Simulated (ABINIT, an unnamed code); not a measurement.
# Au (Gold): electron-phonon coupling, part 4 of 7

Aim: phonons of metallic Au (Gold) and how strongly they couple to the electrons.

ABINIT 10.8.3; DFT PBE, scalar-relativistic, plane waves, PseudoDojo norm-conserving pseudopotentials.

So far. Step 4 (Self-consistent run for the response): The cell stands at -1.6 GPa: the relaxation ran with a smoothed and higher cutoff, and the difference is a stress of the finite basis. Step 7 (Interpolated phonon bands): All branches are real along the path. The relaxed cell has a = 4.155 Å (conventional setting).

The database entry behind the starting cell differs from later determinations by our own check (0.1 to 0.3 % short, probably kX units), so it need not match the best structure at ambient conditions.

## 8. Sums over the zone

Sums over the zone need many more wavevectors than were solved, so the interpolation is sampled on a dense mesh.

Contents of anaddb.abi:

```
ddb_filepath "all_DDB"
output_file "anaddb.abo"
outdata_prefix "anaddb"
ifcflag 1
ngqpt 6 6 6
nqshft 1
q1shft 0.0 0.0 0.0
asr 1
chneut 0
dipdip 0
dipquad 0
quadquad 0
prtdos 2
ng2qpt 19 19 19
dosdeltae 4.5563e-06
ntemper 11
temperinc 100.0
tempermin 0.0
```

Run with:

```sh
> OMP_NUM_THREADS=1 anaddb anaddb.abi > anaddb.log
```

Numbers of over 12 decimals in the logs are rounded to 6 here.

anaddb.abo, the main output file:

```text
-outvars_anaddb: echo values of input variables ----------------------

 Flags :
     ifcflag         1
 Miscellaneous information :
         asr         1
      chneut         0
 Interatomic Force Constants Inputs :
      dipdip         0
     dipquad         0
    quadquad         0
      ifcana         0
      ifcout         0
 Description of grid 1 :
        brav         1
       ngqpt         6         6         6
      nqshft         1
      q1shft
                     0.00000000E+00  0.00000000E+00  0.00000000E+00
 Phonon DOS information :
   dosdeltae  4.55630000E-06
    dossmear  4.55633525E-06
 Description of grid 2 (Fourier interp. or BZ sampling):
      ng2qpt        19        19        19
      ngrids         4
      q2shft         0.00000000E+00  0.00000000E+00  0.00000000E+00

================================================================================

 read the DDB information and perform some checks

  ==== Info on the Cryst% object ====
 Real(R)+Recip(G) space primitive vectors, cartesian coordinates (Bohr,Bohr^-1):
 R(1)=  0.0000000  3.9261864  3.9261864  G(1)= -0.1273500  0.1273500  0.1273500
 R(2)=  3.9261864  0.0000000  3.9261864  G(2)=  0.1273500 -0.1273500  0.1273500
 R(3)=  3.9261864  3.9261864  0.0000000  G(3)=  0.1273500  0.1273500 -0.1273500
 Unit cell volume ucvol=  1.2104386E+02 bohr^3
 Angles (23,13,12)=  6.00000000E+01  6.00000000E+01  6.00000000E+01 degrees
 Time-reversal symmetry is present
 Reduced atomic positions [iatom, xred, symbol]:
    1)    0.0000000  0.0000000  0.0000000  Au

 DDB file with 16 blocks has been read.

================================================================================

 Calculation of the interatomic forces

       Homogeneous q point set in the B.Z.
 Grid q points  :      216
 greater than 80, so only write 20 of them
  1)   0.00000000E+00  0.00000000E+00  0.00000000E+00
  2)   1.66666667E-01  0.00000000E+00  0.00000000E+00
  3)   3.33333333E-01  0.00000000E+00  0.00000000E+00
  4)   5.00000000E-01  0.00000000E+00  0.00000000E+00
  5)  -3.33333333E-01  0.00000000E+00  0.00000000E+00
  6)  -1.66666667E-01  0.00000000E+00  0.00000000E+00
  7)   0.00000000E+00  1.66666667E-01  0.00000000E+00
  8)   1.66666667E-01  1.66666667E-01  0.00000000E+00
  9)   3.33333333E-01  1.66666667E-01  0.00000000E+00
 10)   5.00000000E-01  1.66666667E-01  0.00000000E+00
 11)  -3.33333333E-01  1.66666667E-01  0.00000000E+00
 12)  -1.66666667E-01  1.66666667E-01  0.00000000E+00
 13)   0.00000000E+00  3.33333333E-01  0.00000000E+00
 14)   1.66666667E-01  3.33333333E-01  0.00000000E+00
 15)   3.33333333E-01  3.33333333E-01  0.00000000E+00
 16)   5.00000000E-01  3.33333333E-01  0.00000000E+00
 17)  -3.33333333E-01  3.33333333E-01  0.00000000E+00
 18)  -1.66666667E-01  3.33333333E-01  0.00000000E+00
 19)   0.00000000E+00  5.00000000E-01  0.00000000E+00
 20)   1.66666667E-01  5.00000000E-01  0.00000000E+00

 The interatomic forces have been obtained

================================================================================

 Calculation of phonon density of states

 Average speed of sound partial sums:     0.7384868954E-03 (at units)
-                                   =           1.6156 [km/s]

 Debye frequency from partial sums:     0.5818962249E-03 (Ha)
-                                 =     0.3828693234E+01 (THz)
-Debye temperature from partial sums:     0.1837482949E+03 (K)

 Average speed of sound:     0.6162416216E-03 (at units)
-                      =           1.3481 [km/s]

 Debye frequency from DOS:     0.4855721550E-03 (Ha)
-                        =     0.3194911300E+01 (THz)
-Debye temperature from DOS:     0.1533315593E+03 (K)

-
```

Read from the output:

```
share of modes beyond 3i cm⁻¹ on the dense interpolated mesh : 0
zero-point energy per atom                                   : 14.73 meV
heat capacity at 300 K                                       : 24.60 J/(mol atoms K)
vibrational entropy at 300 K                                 : 51.31 J/(mol atoms K)
```

Tetrahedra. Table of phonon density of states by wavenumber; read off at these points:

wavenumber (cm⁻¹), phonon density of states (1/cm⁻¹/cell) and a bar:
```
      0.0     0.0000 
      5.0     0.0001 
     10.0     0.0011 #
     15.0     0.0027 #
     20.0     0.0042 ##
     25.0     0.0066 ###
     30.0     0.0092 #####
     35.0     0.0126 ######
     40.0     0.0164 ########
     45.0     0.0225 ###########
     50.0     0.0331 #################
     54.0     0.0600 ##############################
     55.0     0.0579 #############################
     60.0     0.0507 #########################
     65.0     0.0473 ########################
     70.0     0.0447 ######################
     75.0     0.0309 ###############
     80.0     0.0236 ############
     85.0     0.0209 ##########
     90.0     0.0188 #########
     95.0     0.0166 ########
    100.0     0.0105 #####
    105.0     0.0070 ####
    110.0     0.0175 #########
    115.0     0.0350 ##################
    120.0     0.0529 ##########################
    122.0     0.0554 ############################
    125.0     0.0325 ################
    130.0     0.0165 ########
    135.0     0.0058 ###
    140.0     0.0000
```

Harmonic thermodynamic functions per atom, summed over the density of states scaled to three modes an atom; melting is ignored. Thermodynamic functions:

| T (K) | F_vib (meV/atom) | S (J/mol-atom/K) | C_V (J/mol-atom/K) |
| --- | --- | --- | --- |
| 0 | 14.73 | 0 | 0 |
| 50 | 12.58 | 11.56 | 16.41 |
| 100 | 2.82 | 25.21 | 22.16 |
| 200 | -32.55 | 41.41 | 24.19 |
| 300 | -80.93 | 51.31 | 24.6 |
| 400 | -138 | 58.42 | 24.75 |
| 500 | -201.5 | 63.95 | 24.82 |
| 600 | -270.2 | 68.48 | 24.86 |
| 700 | -343.2 | 72.31 | 24.88 |
| 800 | -419.9 | 75.63 | 24.89 |
| 900 | -499.8 | 78.57 | 24.91 |
| 1000 | -582.6 | 81.19 | 24.91 |

At 300 K the heat capacity has reached 99 % of the Dulong-Petit value.

## 9. Levels on a dense mesh

The coupling is a sum over pairs of states at the Fermi level and needs a much denser mesh than the density does.

Contents of nscf.abi:

```
# bands on a dense mesh
iscf -2
getden_filepath "gso_DEN"
tolwfr 1.0d-16
nbdbuf 2
prtwf 1

# basis, mesh and filling
ecut 32.0
ngkpt 24 24 24
nshiftk 1
shiftk 0.0 0.0 0.0
istwfk *1
occopt 7
tsmear 0.01
nband 16
nstep 100
diemac 1000000.0
prtebands 0
prtgsr 0

# cell and atoms
acell 3*1.0 Angstrom
rprim 
    0.0 2.07764838 2.07764838
    2.07764838 0.0 2.07764838
    2.07764838 2.07764838 0.0
ntypat 1
znucl 79
natom 1
typat 1
xred 
    0.0 0.0 0.0
pp_dirpath "./pseudo"
pseudos "Au.upf"
```

Run with:

```sh
> OMP_NUM_THREADS=1 mpirun -n 16 abinit nscf.abi > nscf.log
```

nscf.abo, the main output file:

```text
[banners, grids, parts of the stress and lines that vanish by symmetry left out]
- input  file    -> nscf.abi
- output file    -> nscf.abo
- root for input  files -> nscfi
[...]
Symmetries : space group Fm -3 m (#225); Bravais cF (face-center cubic)
[...]
mpw =        1063          nfft =       27000          nkpt =         413
[...]
== DATASET  1 ==================================================================
[...]
cutoff_energies: {ecut:  32.0, pawecutdg:  -1.0, }
[...]
-outvars: echo values of variables after computation
            acell      1.8897261259E+00  1.8897261259E+00  1.8897261259E+00 Bohr
================================================================================
```

[end of part 4 of 7]

[Host names and launcher messages were left out of these logs when they were recorded.]

[Logs are printed without paths, hosts, clocks, repeated set-up lines and the standing remarks that a program may print on its own settings, such as how far it seeks lower states.]

[Hosts, paths, dates, database ids (printed as entryN), source tags and the programs' standing remarks are cut or masked in the printed files.]
